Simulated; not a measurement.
# H_i (6-fold void) in CaWO4 (I4_1/a), charge +1, part 2 of 2

Wanted: the geometry of H_i (6-fold void) at charge +1 in CaWO4 (I4_1/a), and the states that it brings. We take a cell of 48 host atoms with 1 H put in.

Plane-wave PAW DFT, PBEsol; relaxation and single points of a defect supercell at fixed charge in a uniform background.

So far. Step 2 (Geometry, PBEsol): Among the atoms that came to bonding distance: O37–H49 1.00 Å (from 2.08).

### Step 3. Single point on the relaxed structure

Level of this step: plane-wave PAW DFT, PBEsol; single point of a charged defect supercell on the structure relaxed with PBEsol.

This run also reports how far each state near the gap is spread.

File qp1.point/input.yaml:

```yaml
crystal:
  checkpoint: "../qp1.relax_smeared.run"
  host: checkpoint
total_charge: 1
basis:
  ecutwfc: 420
  xc_grid: 2
hamiltonian:
  xc: pbesol
kpoints:
  mp_grid: { grid: [1, 1, 1] }
scf:
  occupations: { method: fermi_dirac, width: 0.01 }
  max_iter: 100
output:
  forces: true
  eigenvalues: true
  charged_corrections:
    epsilon: [3.9, 3.9, 3.98]
    static_epsilon: [12.13, 12.13, 10.21]
    defect_position: [0.25, 0.25, 0.035065]
  eigenstates: { localisation: true }
  populations: true
  band_densities: [{ bands: [v1, v1] }, { bands: [c1, c1] }]
  write_density: true
  write_potential: true
  volumetric_format: npy
checkpoint:
  read: "../qp1.relax_smeared.run"
  write: "../qp1.point.run"
  compress: false
  write_wavefunctions: false
  write_every: 100000
```

The run is started by

```bash
$ dft run input.yaml --threads 4 --pin off --max-ram 7536MiB --backend cpu --events-out ev --progress --plain --runs-dir out
```

Numbers of over 12 decimals in the logs are rounded to 6 here.

Output:

```text
[...]
crystal.checkpoint: the structure is that of <dir>, a `relax` run, at its step 17: its result, under pbesol at a charge of 1 e; 49 atoms read, 0 with a starting moment; crystal.structure_sha256 for this input is
[...]
Crystal: 49 atoms, lattice volume = 614.066 Å³
Basis set: ecut = 420 eV, 12061 PW (Γ), exchange–correlation on 100×100×160 points (8 copies of the dense FFT grid, shifted against one another)
Bands: 241, of which v1, the nominal top of the filled ones, is band 192 counted from 1 (191 counted from 0)
Symmetry: 1 space group operations
[...]
k-points: 1
[...]
SCF iter   1: F=—  HF=-114421.175859 eV  |F-HF|=—  |Δ(HF+E_count)|=         —  Δρ=2.74e-6  dr2=3.99e-8  ethr=3.28e-11  ⟨swp⟩=4.0  Hψ=596  notcnv=0
[...]
SCF iter   2: F=-114421.175859 eV  HF=-114421.175859 eV  |F-HF|=7.42e-10  |Δ(HF+E_count)|=   2.01e-9  Δρ=1.18e-6  dr2=9.85e-9  ethr=1.04e-11  ⟨swp⟩=9.0  Hψ=1435  notcnv=0
SCF 1 converged in 2 iterations: F = -114421.175859 eV  dr2 = 9.85e-9
[...]
SCF converged after 2 iterations
Free energy (F): -114421.175859 eV
[...]
Internal energy: -114421.175859 eV  (E = F + TS)
E sigma→0 (E₀):  -114421.175859 eV
Fermi energy:    9.164214 eV
[...]
--- Forces (eV/Å), atoms counted from 1 ---
  atom   1  Ca    -0.00063626     0.00031079    -0.00011386
  atom   2  Ca    -0.00017897     0.00000356     0.00091010
  [... 6 atoms left out ...]
  atom   9  W     -0.00270214     0.00096229     0.00246800
  [... 3 atoms left out ...]
  atom  13  W      0.00062237    -0.00135478    -0.00395665
  [... 2 atoms left out ...]
  atom  16  W      0.00127764     0.00490486    -0.00394440
  atom  17  O      0.00005091    -0.00083228     0.00103046
  [... 3 atoms left out ...]
  atom  21  O     -0.00033210     0.00053328     0.00152155
  [... 11 atoms left out ...]
  atom  33  O      0.00201142     0.00056394     0.00124320
  [... 3 atoms left out ...]
  atom  37  O     -0.00100562    -0.00023726    -0.00652219
  [... 4 atoms left out ...]
  atom  42  O      0.00107521     0.00182230     0.00099375
  [... 3 atoms left out ...]
  atom  46  O     -0.00296549    -0.00199040     0.00183562
  [... 2 atoms left out ...]
  atom  49  H      0.00038844     0.00061781     0.00319092
  max |Σ_I F_I| component: 5.67e-5 eV/Å
[...]
F Makov-Payne    = n/a  (the rows are of the electrons' constant alone; dft place-levels tells what screens the charge)
[...]
--- Band table (eV) ---
[...]
--- Löwdin populations: 49 sites ---
  site symbol       q [e]
     0     Ca      8.2935
     1     Ca      8.2954
  [... 6 atoms left out ...]
     8      W     12.1916
  [... 3 atoms left out ...]
    12      W     12.2307
  [... 2 atoms left out ...]
    15      W     12.2450
    16      O      6.7730
  [... 3 atoms left out ...]
    20      O      6.7719
  [... 11 atoms left out ...]
    32      O      6.6809
  [... 3 atoms left out ...]
    36      O      6.7023
  [... 4 atoms left out ...]
    41      O      6.7516
  [... 3 atoms left out ...]
    45      O      6.7313
  [... 2 atoms left out ...]
    48      H      0.6584
  spilling = 0.007766 (of n_electrons = 384.000000)
--- Band densities, each state counted as filled ---
  window                                       electrons  max residual (eV)  cut levels
  bands: [v1, v1]                               2.000000             3.0e-9           0
  bands: [c1, c1]                               2.000000             3.5e-5           0
```

Wall time 2.4 s (4 threads of Intel Xeon Platinum 8488C (Sapphire Rapids), shared host); peak memory 0.81 GiB; 7.1 s of CPU time.

States next to the filling edge at the first k-point, on the run's own zero (eigenstates.tsv). The participation number counts the atoms that a state is spread over, of 49; bands count from 0.

```csv
spin,band,energy (eV),occupation,participation,largest share on,share
both,186,7.107,2.00,21.2,O32,0.10
both,187,7.151,2.00,18.0,O42,0.10
both,188,7.378,2.00,13.9,O40,0.14
both,189,7.431,2.00,20.0,O32,0.12
both,190,7.449,2.00,16.9,O17,0.11
both,191,7.500,2.00,12.1,O35,0.11
both,192,10.829,0.00,3.4,W9,0.51
both,193,11.427,0.00,4.7,W9,0.42
both,194,11.534,0.00,6.9,W16,0.34
both,195,11.660,0.00,5.2,W14,0.41
both,196,11.740,0.00,15.7,W10,0.12
```

Under PBEsol at the zone centre alone, the highest filled state is spread over 12 of 49 atoms, and the lowest empty one, 3.33 eV above it, is spread over 3 of 49 atoms.

Valence electrons by atom (Löwdin), nearest atoms first, with the excess over far atoms of the same element, which can also hold differences between inequivalent host sites (the log counts sites from 0):

```csv
atom,distance from the centre (Å),electrons,excess
H49,1.17,0.658,-
O21,1.81,6.772,0.008
O37,2.00,6.702,-0.062
O17,2.13,6.773,0.009
O33,2.15,6.681,-0.083
O42,2.27,6.752,-0.012
O46,2.35,6.731,-0.033
W16,2.65,12.245,0.021
```

Smooth density of the highest filled band in the ac plane at fractional y = 0.250, through the centre, with atoms of Ca and W and O and H within 0.45 Å of it.

Values in Å⁻³, 13 rows by 16 columns, each cell a mean:
```
0.01 0.00 0.00 0.00 0.00 0.00 0.00 0.01 0.00 0.00 0.00 0.00 0.00 0.00 0.00 0.00
0.01 0.00 0.00 0.00 0.00 0.00 0.00 0.00 0.00 0.00 0.00 0.00 0.00 0.00 0.00 0.00
0.00 0.00 0.00 0.00 0.00 0.00 0.00 0.00 0.00 0.00 0.00 0.00 0.00 0.00 0.00 0.00
0.01 0.00 0.00 0.00 0.00 0.00 0.00 0.00 0.02 0.01 0.00 0.00 0.00 0.00 0.00 0.02
0.06 0.00 0.00 0.00 0.00 0.00 0.00 0.03 0.20 0.15 0.01 0.00 0.00 0.00 0.06 0.23
0.00 0.00 0.00 0.00 0.00 0.00 0.00 0.00 0.01 0.01 0.00 0.00 0.00 0.00 0.00 0.01
0.00 0.00 0.00 0.00 0.00 0.00 0.00 0.00 0.00 0.00 0.00 0.00 0.00 0.00 0.00 0.00
0.00 0.00 0.00 0.00 0.00 0.00 0.00 0.00 0.01 0.00 0.00 0.00 0.00 0.00 0.00 0.00
0.00 0.00 0.00 0.00 0.00 0.00 0.00 0.00 0.00 0.00 0.00 0.00 0.00 0.00 0.00 0.00
0.00 0.00 0.00 0.00 0.00 0.00 0.00 0.00 0.00 0.00 0.00 0.00 0.00 0.00 0.00 0.00
0.01 0.01 0.00 0.00 0.00 0.00 0.00 0.01 0.00 0.00 0.00 0.00 0.00 0.00 0.00 0.00
0.00 0.00 0.00 0.00 0.00 0.00 0.00 0.00 0.00 0.00 0.00 0.00 0.00 0.00 0.00 0.00
0.00 0.00 0.00 0.00 0.00 0.00 0.00 0.00 0.00 0.00 0.00 0.00 0.00 0.00 0.00 0.00
```
Columns run along a (7.4 Å), rows up along c (11.3 Å). Atoms in or near the plane, at fractional coordinates: Ca at (0.25, 0.75), Ca at (0.74, 0.25), W at (0.22, 0.27), W at (0.75, 0.74), O at (0.04, 0.91), O at (0.53, 0.41), O at (0.44, 0.93), O at (0.98, 0.40), O at (0.04, 0.17), O at (0.55, 0.66), O at (0.42, 0.17), O at (0.95, 0.66), H at (0.39, 0.09).

Smooth density of the lowest empty band in the ac plane at fractional y = 0.250, through the centre, with atoms of Ca and W and O and H within 0.45 Å of it.

Ten steps, logarithmic in the rise over the least value, from '0' (0.00 × 1e-1 Å⁻³) to '9' (7.13 × 1e-1 Å⁻³), each cell a mean:
```
000000000000000000000
000000000000000000000
000000000000000000000
000000000000000000000
000000000000000000000
000000000000000000000
000000000000000000000
000000000000000000000
000000000000000000000
000000000000000000000
000000000000000000000
000000000000000000000
000000000000000000000
001232100000000000000
002566410000000000000
003799511000000000000
145698775200000000000
158877885200010100110
324599632111100110123
542588610332100000124
465144212111000000001
343100024300000000001
222100023200000000001
000000000000000000000
```
Columns run along a (7.4 Å), rows up along c (11.3 Å). Atoms in or near the plane, at fractional coordinates: Ca at (0.25, 0.75), Ca at (0.74, 0.25), W at (0.22, 0.27), W at (0.75, 0.74), O at (0.04, 0.91), O at (0.53, 0.41), O at (0.44, 0.93), O at (0.98, 0.40), O at (0.04, 0.17), O at (0.55, 0.66), O at (0.42, 0.17), O at (0.95, 0.66), H at (0.39, 0.09).

Valence density in the ac plane at fractional y = 0.250, through the centre, with atoms of Ca and W and O and H within 0.45 Å of it. It is the smooth field of the valence electrons, not physical close to the nuclei.

Values in e/Å³, 13 rows by 16 columns, each cell a mean:
```
1.8 1.5 0.4 0.1 0.1 0.6 2.9 4.0 1.4 0.2 0.0 0.0 0.0 0.0 0.1 0.6
2.2 1.8 0.5 0.1 0.1 0.3 1.2 1.6 0.6 0.1 0.1 0.1 0.1 0.1 0.2 0.7
0.2 0.2 0.6 2.5 3.0 1.2 0.2 0.1 0.1 0.2 0.8 2.6 3.1 1.5 0.3 0.1
0.6 0.2 0.9 3.8 4.5 1.9 0.3 0.4 1.3 1.4 1.8 4.2 4.5 2.8 1.2 1.3
1.6 0.3 0.1 0.2 0.3 0.1 0.2 0.8 3.1 3.0 0.9 0.6 0.6 0.7 2.2 3.9
0.2 0.1 0.0 0.0 0.0 0.0 0.1 0.1 0.3 0.3 0.1 0.1 0.0 0.1 0.2 0.4
0.3 0.1 0.0 0.0 0.0 0.0 0.1 0.2 0.5 0.3 0.1 0.0 0.0 0.0 0.1 0.3
2.4 0.6 0.2 0.1 0.1 0.1 0.2 1.2 3.2 2.2 0.4 0.1 0.0 0.1 0.8 2.8
0.8 0.5 1.2 2.2 1.7 0.5 0.2 0.3 0.7 0.5 0.3 0.6 0.6 0.3 0.4 0.9
0.4 0.8 3.3 4.9 4.5 1.5 0.5 0.3 0.1 0.2 1.6 4.8 5.1 1.7 0.2 0.2
2.7 2.6 1.2 1.2 0.9 1.2 3.4 3.0 0.8 0.2 0.5 1.6 1.7 0.6 0.2 0.7
1.0 0.9 0.3 0.1 0.1 0.6 1.8 1.2 0.3 0.1 0.0 0.1 0.1 0.1 0.1 0.3
0.1 0.1 0.1 0.0 0.0 0.2 0.5 0.4 0.2 0.1 0.0 0.0 0.0 0.0 0.0 0.1
```
Columns run along a (7.4 Å), rows up along c (11.3 Å). Atoms in or near the plane, at fractional coordinates: Ca at (0.25, 0.75), Ca at (0.74, 0.25), W at (0.22, 0.27), W at (0.75, 0.74), O at (0.04, 0.91), O at (0.53, 0.41), O at (0.44, 0.93), O at (0.98, 0.40), O at (0.04, 0.17), O at (0.55, 0.66), O at (0.42, 0.17), O at (0.95, 0.66), H at (0.39, 0.09).

From the caveats of place-levels on the PBEsol run of this state at the zone centre alone, each cut to its opening words:

- charge +1: it parts from the run at its places by a charge that spreads by about 1.5 Å along one vector (1.3 Å or more is wide), by its potential at epsilon [3.9, 3.9, [...]
- charge +1: its only k-point is the zone centre, where a defect's energies can be off by tenths of an eV or more
- charge +1: its alignment with the host at atomic sites is doubtful: the mean over the far sites moves by +0.0662 eV from their farther parts to their nearer, more than [...]
- charge +1: the far atoms show a dipole or second moment of the defect's charge, for which the correction takes or leaves out 0.117 eV: further moments aren't read, and [...]
- charge +1: its displacements don't fall off away from the defect: farther atoms stand 0.053 Å off the host's places

### Step 4. Results

```
charge                                                                 : +1
total moment                                                           : none, the run has no spin polarisation
energy gained in the first finished relaxation of this state as set up : 5.86 eV, from the start as set up
largest displacement from the places given at the start                : 1.18 Å
neighbours of H49                                                      : O 1.00, O 1.77, W 2.37, Ca 2.37, W 2.43, O 2.44 Å
highest filled state at the first k-point                              : spread over 12 of 49 atoms
lowest empty state at the first k-point                                : 3.33 eV above it, spread over 3 of 49 atoms
```

What this shows: At charge +1 the cell relaxes by 5.86 eV from its start (a figure that depends in part on that start) in its first finished relaxation; after the last one (PBEsol) atoms stand up to 1.18 Å from the places given at the start; at the first k-point the highest filled state is spread over 12 of 49 atoms and the lowest empty one lies 3.33 eV above it. place-levels (PBEsol) holds charge +1 at 0 μB. The energy fell by 5.858 eV from the randomly displaced start; against the sites as typed, H49 ends farthest off, by 1.18 Å, once the mean shift is taken out. H49 ends 1.17 Å from where it was put, so the defect's name tells the start alone. Against a neutral run at the same places, place-levels reads the difference in charge as wide (1.50 Å where it is widest against the cell, wide from 1.28 Å); the carrier so read can be that of either run. Keep in mind: sampling at the zone centre alone can move energies of charged and open-shell states by tenths of an eV or more in cells of this size; the images are only 7.4 Å apart; PBEsol makes the gap too small and tends to spread out bound carriers; spin–orbit coupling, which can matter with heavy atoms, is left out.

[Logs are printed without paths, hosts, clocks, repeated set-up lines and the standing remarks that a program may print on its own settings, such as how far it seeks lower states.]

[Hosts, paths, dates, database ids (printed as entryN), source tags and the programs' standing remarks are cut or masked in the printed files.]

[A defect's name tells the site on which it was built; relaxed atoms can leave that site.]

[For some hosts the program warned that the k-mesh of the response run may be too coarse for force constants and the static dielectric constant; such warnings are not shown here.]
